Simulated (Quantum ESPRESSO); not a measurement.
# GaN: band edges, effective masses and transport, part 3 of 6

Aim: where do the bands of GaN have their extrema, how heavy are electrons and holes, and what Seebeck coefficient follows?

Quantum ESPRESSO 7.5; DFT LDA, scalar-relativistic, plane waves, PseudoDojo stringent norm-conserving pseudopotentials.

So far, gap on the ground-state mesh (eV): step 2 (a first look on a coarse mesh) 0.243; step 3 (relaxation) 0.618. The relaxed cell has a = 4.182 Å (conventional setting).

**4. Ground state**

The self-consistent density of the unstrained cell, on which its band runs build.

Contents of scf.in:

```
 &control
    calculation='scf',
    prefix='x',
    outdir='./tmp',
    pseudo_dir='./pseudo',
    tprnfor=.true.,
    tstress=.true.,
 /
 &system
    ibrav=0,
    nat=2,
    ntyp=2,
    ecutwfc=114.0,
    occupations='smearing',
    smearing='gaussian',
    degauss=0.002,
 /
 &electrons
    conv_thr=1.0d-12,
    mixing_beta=0.7,
    electron_maxstep=100,
 /
ATOMIC_SPECIES
 Ga     69.7230  Ga.upf
 N      14.0070  N.upf
CELL_PARAMETERS angstrom
     0.000000000    2.090833171    2.090833171
     2.090833171    0.000000000    2.090833171
     2.090833171    2.090833171    0.000000000
ATOMIC_POSITIONS crystal
 Ga     0.000000000   0.000000000   0.000000000
 N      0.500000000   0.500000000   0.500000000
K_POINTS automatic
 12 12 12 0 0 0
```

Launch:

```bash
$ OMP_NUM_THREADS=1 mpirun -n 4 pw.x -nk 4 -in scf.in > scf.out
```

Output:

```text
[banner, memory and clock lines left out]
Program PWSCF v.7.5

     Message from routine setup:
     using ibrav=0 with symmetry is DISCOURAGED, use correct ibrav instead

     G-vector sticks info

     bravais-lattice index     =            0
     lattice parameter (alat)  =       5.5877  a.u.
     unit-cell volume          =     123.3629 (a.u.)^3
     number of atoms/cell      =            2
     number of atomic types    =            2
     number of electrons       =        26.00
     number of Kohn-Sham states=           17
     kinetic-energy cutoff     =     114.0000  Ry
     charge density cutoff     =     456.0000  Ry
     scf convergence threshold =      1.0E-12
     mixing beta               =       0.7000
     number of iterations used =            8  plain     mixing
     Exchange-correlation= SLA  PW   NOGX NOGC
                           (   1   4   0   0   0   0   0)

     celldm(1)=   5.587702  celldm(2)=   0.000000  celldm(3)=   0.000000
     celldm(4)=   0.000000  celldm(5)=   0.000000  celldm(6)=   0.000000

     crystal axes: (cart. coord. in units of alat)
               a(1) = (   0.000000   0.707107   0.707107 )
               a(2) = (   0.707107   0.000000   0.707107 )
               a(3) = (   0.707107   0.707107   0.000000 )

     reciprocal axes: (cart. coord. in units 2 pi/alat)
               b(1) = ( -0.707107  0.707107  0.707107 )
               b(2) = (  0.707107 -0.707107  0.707107 )
               b(3) = (  0.707107  0.707107 -0.707107 )

     PseudoPot. # 1 for Ga read from file:
     ./pseudo/Ga.upf
     Pseudo is Norm-conserving + core correction, Zval = 21.0
     Using radial grid of 1858 points,  6 beta functions with:
                l(1) =   0
                l(2) =   0
                l(3) =   1
                l(4) =   1
                l(5) =   2
                l(6) =   2

     PseudoPot. # 2 for N  read from file:
     ./pseudo/N.upf
     Pseudo is Norm-conserving + core correction, Zval =  5.0
     Using radial grid of 1058 points,  4 beta functions with:
                l(1) =   0
                l(2) =   0
                l(3) =   1
                l(4) =   1

     atomic species   valence    mass     pseudopotential
     Ga               21.00    69.72300     Ga( 1.00)
     N                 5.00    14.00700     N ( 1.00)

     48 Sym. Ops., with inversion, found

   Cartesian axes

     site n.     atom                  positions (alat units)
         1        Ga     tau(   1) = (   0.0000000   0.0000000   0.0000000  )
         2        N      tau(   2) = (   0.7071068   0.7071068   0.7071068  )

     number of k points=    72  Gaussian smearing, width (Ry)=  0.0020
                       cart. coord. in units 2pi/alat
        k(    1) = (   0.0000000   0.0000000   0.0000000), wk =   0.0011574
        k(    2) = (   0.0589256   0.0589256  -0.0589256), wk =   0.0092593
        k(    3) = (   0.1178511   0.1178511  -0.1178511), wk =   0.0092593
        k(    4) = (   0.1767767   0.1767767  -0.1767767), wk =   0.0092593
        k(    5) = (   0.2357023   0.2357023  -0.2357023), wk =   0.0092593
        k(    6) = (   0.2946278   0.2946278  -0.2946278), wk =   0.0092593
        k(    7) = (  -0.3535534  -0.3535534   0.3535534), wk =   0.0046296
        k(    8) = (   0.1178511   0.0000000  -0.0000000), wk =   0.0069444
        k(    9) = (   0.1767767   0.0589256  -0.0589256), wk =   0.0277778
        k(   10) = (   0.2357023   0.1178511  -0.1178511), wk =   0.0277778
        k(   11) = (   0.2946278   0.1767767  -0.1767767), wk =   0.0277778
        k(   12) = (   0.3535534   0.2357023  -0.2357023), wk =   0.0277778
        k(   13) = (  -0.2946278  -0.4124790   0.4124790), wk =   0.0277778
        k(   14) = (  -0.2357023  -0.3535534   0.3535534), wk =   0.0277778
        k(   15) = (  -0.1767767  -0.2946278   0.2946278), wk =   0.0277778
        k(   16) = (  -0.1178511  -0.2357023   0.2357023), wk =   0.0277778
[...]
k(   65) = (  -0.2357023  -0.4714045   0.7071068), wk =   0.0277778
        k(   66) = (  -0.1767767  -0.4124790   0.6481812), wk =   0.0555556
        k(   67) = (  -0.1178511  -0.3535534   0.5892557), wk =   0.0277778
        k(   68) = (  -0.1178511  -0.4714045   0.7071068), wk =   0.0277778
        k(   69) = (  -0.0589256  -0.4124790   0.6481812), wk =   0.0555556
        k(   70) = (   0.0000000  -0.3535534   0.5892557), wk =   0.0277778
        k(   71) = (  -0.7071068   0.2357023   0.0000000), wk =   0.0138889
        k(   72) = (  -0.7071068   0.3535534   0.0000000), wk =   0.0069444

     Dense  grid:    20179 G-vectors     FFT dimensions: (  40,  40,  40)

     Initial potential from superposition of free atoms

     starting charge      25.9979, renormalised to      26.0000
     Starting wfcs are   17 randomized atomic wfcs

     per-process dynamical memory:    28.6 Mb

     Self-consistent Calculation

     iteration #  1     ecut=   114.00 Ry     beta= 0.70
     Davidson diagonalization with overlap
     ethr =  1.00E-02,  avg # of iterations =  3.3

     total energy              =    -516.46338668 Ry
     estimated scf accuracy    <       0.44803230 Ry

     iteration #  2     ecut=   114.00 Ry     beta= 0.70
     Davidson diagonalization with overlap
     ethr =  1.72E-03,  avg # of iterations =  2.1

     total energy              =    -516.58884731 Ry
     estimated scf accuracy    <       0.42899895 Ry

     iteration #  3     ecut=   114.00 Ry     beta= 0.70
     Davidson diagonalization with overlap
     ethr =  1.65E-03,  avg # of iterations =  2.0

     total energy              =    -516.67173041 Ry
     estimated scf accuracy    <       0.00131939 Ry

     iteration #  4     ecut=   114.00 Ry     beta= 0.70
     Davidson diagonalization with overlap
     ethr =  5.07E-06,  avg # of iterations =  3.1

     total energy              =    -516.67211368 Ry
     estimated scf accuracy    <       0.00046556 Ry

     iteration #  5     ecut=   114.00 Ry     beta= 0.70
     Davidson diagonalization with overlap
     ethr =  1.79E-06,  avg # of iterations =  2.0

     total energy              =    -516.67217192 Ry
     estimated scf accuracy    <       0.00000503 Ry

     iteration #  6     ecut=   114.00 Ry     beta= 0.70
     Davidson diagonalization with overlap
     ethr =  1.94E-08,  avg # of iterations =  2.0

     total energy              =    -516.67217124 Ry
     estimated scf accuracy    <       0.00000481 Ry

     iteration #  7     ecut=   114.00 Ry     beta= 0.70
     Davidson diagonalization with overlap
     ethr =  1.85E-08,  avg # of iterations =  2.0

[...]
30.1844

          k = 0.1179 0.1179-0.1179 (  2559 PWs)   bands (ev):

  -126.0652 -77.2935 -77.2926 -77.2926  -1.0346   1.6948   1.7222   1.7222
     1.8152   1.8152  12.8781  15.4227  15.4227  20.3440  26.7913  28.7721
    28.7721

          k = 0.1768 0.1768-0.1768 (  2548 PWs)   bands (ev):

  -126.0651 -77.2947 -77.2928 -77.2928  -0.3750   1.6726   1.6726   1.6744
     1.8569   1.8569  11.0729  15.5091  15.5091  21.0492  25.6575  27.2938
    27.2938

          k = 0.2357 0.2357-0.2357 (  2545 PWs)   bands (ev):

  -126.0651 -77.2958 -77.2930 -77.2930   0.4461   1.6128   1.6128   1.6600
     1.9100   1.9100   9.3454  15.6129  15.6129  21.1072  25.3737  26.0929
    26.0929

          k = 0.2946 0.2946-0.2946 (  2521 PWs)   bands (ev):

  -126.0650 -77.2966 -77.2931 -77.2931   1.2152   1.5679   1.5679   1.6828
     1.9508   1.9508   7.9669  15.7020  15.7020  20.8709  25.3137  25.3137
    25.4723

          k =-0.3536-0.3536 0.3536 (  2512 PWs)   bands (ev):

  -126.0650 -77.2969 -77.2931 -77.2931   1.4777   1.5513   1.5513   1.7925
     1.9659   1.9659   7.3935  15.7378  15.7378  20.7520  25.0432  25.0432
    25.5379

          k = 0.1179 0.0000-0.0000 (  2577 PWs)   bands (ev):

  -126.0653 -77.2927 -77.2925 -77.2925  -1.4069   1.7038   1.7330   1.7330
     1.7917   1.8373  14.6295  15.1689  15.1689  19.4962  28.9133  29.6124
    29.8754

          k = 0.1768 0.0589-0.0589 (  2564 PWs)   bands (ev):

[...]
29.2329

          k = 0.2357 0.1179-0.1179 (  2556 PWs)   bands (ev):

[...]
28.1814

          k = 0.2946 0.1768-0.1768 (  2535 PWs)   bands (ev):

[...]
27.0371

          k = 0.3536 0.2357-0.2357 (  2527 PWs)   bands (ev):

[...]
26.3603

          k =-0.2946-0.4125 0.4125 (  2523 PWs)   bands (ev):

[...]
26.4953

          k =-0.2357-0.3536 0.3536 (  2532 PWs)   bands (ev):

[...]
26.4839

          k =-0.1768-0.2946 0.2946 (  2531 PWs)   bands (ev):

[...]
26.3919

          k =-0.1179-0.2357 0.2357 (  2550 PWs)   bands (ev):

[...]
26.5964

          k =-0.0589-0.1768 0.1768 (  2563 PWs)   bands (ev):

[...]
k =-0.0000-0.1179 0.1179 (  2555 PWs)   bands (ev):

[...]
k = 0.2357 0.0000-0.0000 (  2569 PWs)   bands (ev):

[...]
k = 0.2946 0.0589-0.0589 (  2548 PWs)   bands (ev):

[...]
k = 0.3536 0.1179-0.1179 (  2543 PWs)   bands (ev):

[...]
k = 0.4125 0.1768-0.1768 (  2535 PWs)   bands (ev):

[...]
k =-0.2357-0.4714 0.4714 (  2524 PWs)   bands (ev):

[...]
k =-0.1768-0.4125 0.4125 (  2524 PWs)   bands (ev):

[...]
k =-0.1179-0.3536 0.3536 (  2534 PWs)   bands (ev):

[...]
k =-0.0589-0.2946 0.2946 (  2542 PWs)   bands (ev):

[...]
k = 0.0000-0.2357 0.2357 (  2545 PWs)   bands (ev):

[...]
k = 0.3536 0.0000 0.0000 (  2557 PWs)   bands (ev):

[...]
k = 0.4125 0.0589-0.0589 (  2537 PWs)   bands (ev):

[...]
k = 0.4714 0.1179-0.1179 (  2539 PWs)   bands (ev):

[...]
k =-0.1768-0.5303 0.5303 (  2530 PWs)   bands (ev):

[...]
k =-0.1179-0.4714 0.4714 (  2543 PWs)   bands (ev):

[...]
k =-0.0589-0.4125 0.4125 (  2535 PWs)   bands (ev):

[...]
k = 0.0000-0.3536 0.3536 (  2529 PWs)   bands (ev):

[...]
k = 0.4714 0.0000-0.0000 (  2502 PWs)   bands (ev):

[...]
k = 0.5303 0.0589-0.0589 (  2530 PWs)   bands (ev):

[...]
k =-0.1179-0.5893 0.5893 (  2534 PWs)   bands (ev):

[...]
k =-0.0589-0.5303 0.5303 (  2543 PWs)   bands (ev):

[...]
k = 0.5893 0.0000-0.0000 (  2514 PWs)   bands (ev):

[...]
k = 0.0000-0.5893 0.5893 (  2538 PWs)   bands (ev):

[...]
k =-0.7071 0.0000 0.0000 (  2498 PWs)   bands (ev):

[...]
k = 0.2357 0.1179 0.0000 (  2562 PWs)   bands (ev):

[...]
k = 0.2946 0.1768-0.0589 (  2550 PWs)   bands (ev):

[...]
k = 0.3536 0.2357-0.1179 (  2532 PWs)   bands (ev):

[...]
k = 0.3536 0.1179 0.0000 (  2545 PWs)   bands (ev):

[...]
k = 0.4125 0.1768-0.0589 (  2534 PWs)   bands (ev):

[...]
k = 0.0000-0.2357 0.3536 (  2537 PWs)   bands (ev):

[...]
k = 0.4714 0.1179-0.0000 (  2537 PWs)   bands (ev):

[...]
k =-0.1179-0.5893 0.7071 (  2521 PWs)   bands (ev):

[...]
k =-0.0589-0.5303 0.6482 (  2533 PWs)   bands (ev):

[...]
k =-0.0000-0.4714 0.5893 (  2536 PWs)   bands (ev):

[...]
k =-0.7071 0.1179-0.0000 (  2522 PWs)   bands (ev):

[...]
k =-0.2357-0.4714 0.7071 (  2527 PWs)   bands (ev):

[...]
27.8969

          k =-0.1768-0.4125 0.6482 (  2526 PWs)   bands (ev):

[...]
27.5876

          k =-0.1179-0.3536 0.5893 (  2542 PWs)   bands (ev):

[...]
27.2647

          k =-0.1179-0.4714 0.7071 (  2534 PWs)   bands (ev):

[...]
28.1073

          k =-0.0589-0.4125 0.6482 (  2527 PWs)   bands (ev):

  -126.0649 -77.2958 -77.2951 -77.2941   0.3507   1.6561   1.7443   1.7954
     2.0101   4.6465   9.5618  10.7392  12.0744  20.7447  25.3088  26.3893
    27.2723

          k = 0.0000-0.3536 0.5893 (  2534 PWs)   bands (ev):

  -126.0649 -77.2956 -77.2953 -77.2940   0.4130   1.6790   1.7197   1.7609
     1.9966   4.4257   9.6001  10.5539  12.5762  21.2177  24.8640  26.3084
    27.2719

          k =-0.7071 0.2357 0.0000 (  2536 PWs)   bands (ev):

  -126.0649 -77.2961 -77.2949 -77.2942   0.2427   1.6086   1.8078   1.8550
     2.0227   4.9053   9.3912  11.3961  11.4246  19.7440  25.2253  27.2410
    27.4268

          k =-0.7071 0.3536 0.0000 (  2520 PWs)   bands (ev):

  -126.0649 -77.2955 -77.2955 -77.2942   0.3425   1.7197   1.7197   1.7441
     2.0228   4.8472  10.3478  10.3478  11.1134  21.1320  25.9725  26.3457
    26.3457

     the Fermi energy is    16.2357 ev

!    total energy              =    -516.67217178 Ry
     estimated scf accuracy    <          8.0E-13 Ry
     smearing contrib. (-TS)   =      -0.00000000 Ry
     internal energy E=F+TS    =    -516.67217178 Ry

     The total energy is F=E-TS. E is the sum of the following terms:
     one-electron contribution =    -339.79459880 Ry
     hartree contribution      =     179.24485432 Ry
     xc contribution           =     -56.78953319 Ry
     ewald contribution        =    -299.33289411 Ry

     convergence has been achieved in  12 iterations

     Forces acting on atoms (cartesian axes, Ry/au):

     atom    1 type  1   force =    -0.00000000    0.00000000   -0.00000000
     atom    2 type  2   force =     0.00000000    0.00000000    0.00000000

     Total force =     0.000000     Total SCF correction =     0.000000

     Computing stress (Cartesian axis) and pressure

          total   stress  (Ry/bohr**3)                   (kbar)     P=       -1.06
  -0.00000723  -0.00000000  -0.00000000           -1.06       -0.00       -0.00
  -0.00000000  -0.00000723  -0.00000000           -0.00       -1.06       -0.00
  -0.00000000  -0.00000000  -0.00000723           -0.00       -0.00       -1.06

     XML data file, charge density, pseudopotentials, collected wavefunctions
```

Run time: 17 s. Hardware: 4 MPI ranks of Arm Neoverse V1, shared host; peak memory 0.09 GiB.

Numbers from this step:

| Property | Result |
| --- | --- |
| pressure | -0.1060 GPa |

At this level the gap is 0.62 eV on the k-mesh of the self-consistent run, which can miss the band edges.

[end of part 3 of 6]

[Launcher and loader lines and one remark on files are left out of these logs.]

[Logs are printed without paths, hosts, clocks, repeated set-up lines and the standing remarks that a program may print on its own settings, such as how far it seeks lower states.]

[Hosts, paths, dates, database ids (printed as entryN), source tags and the programs' standing remarks are cut or masked in the printed files.]
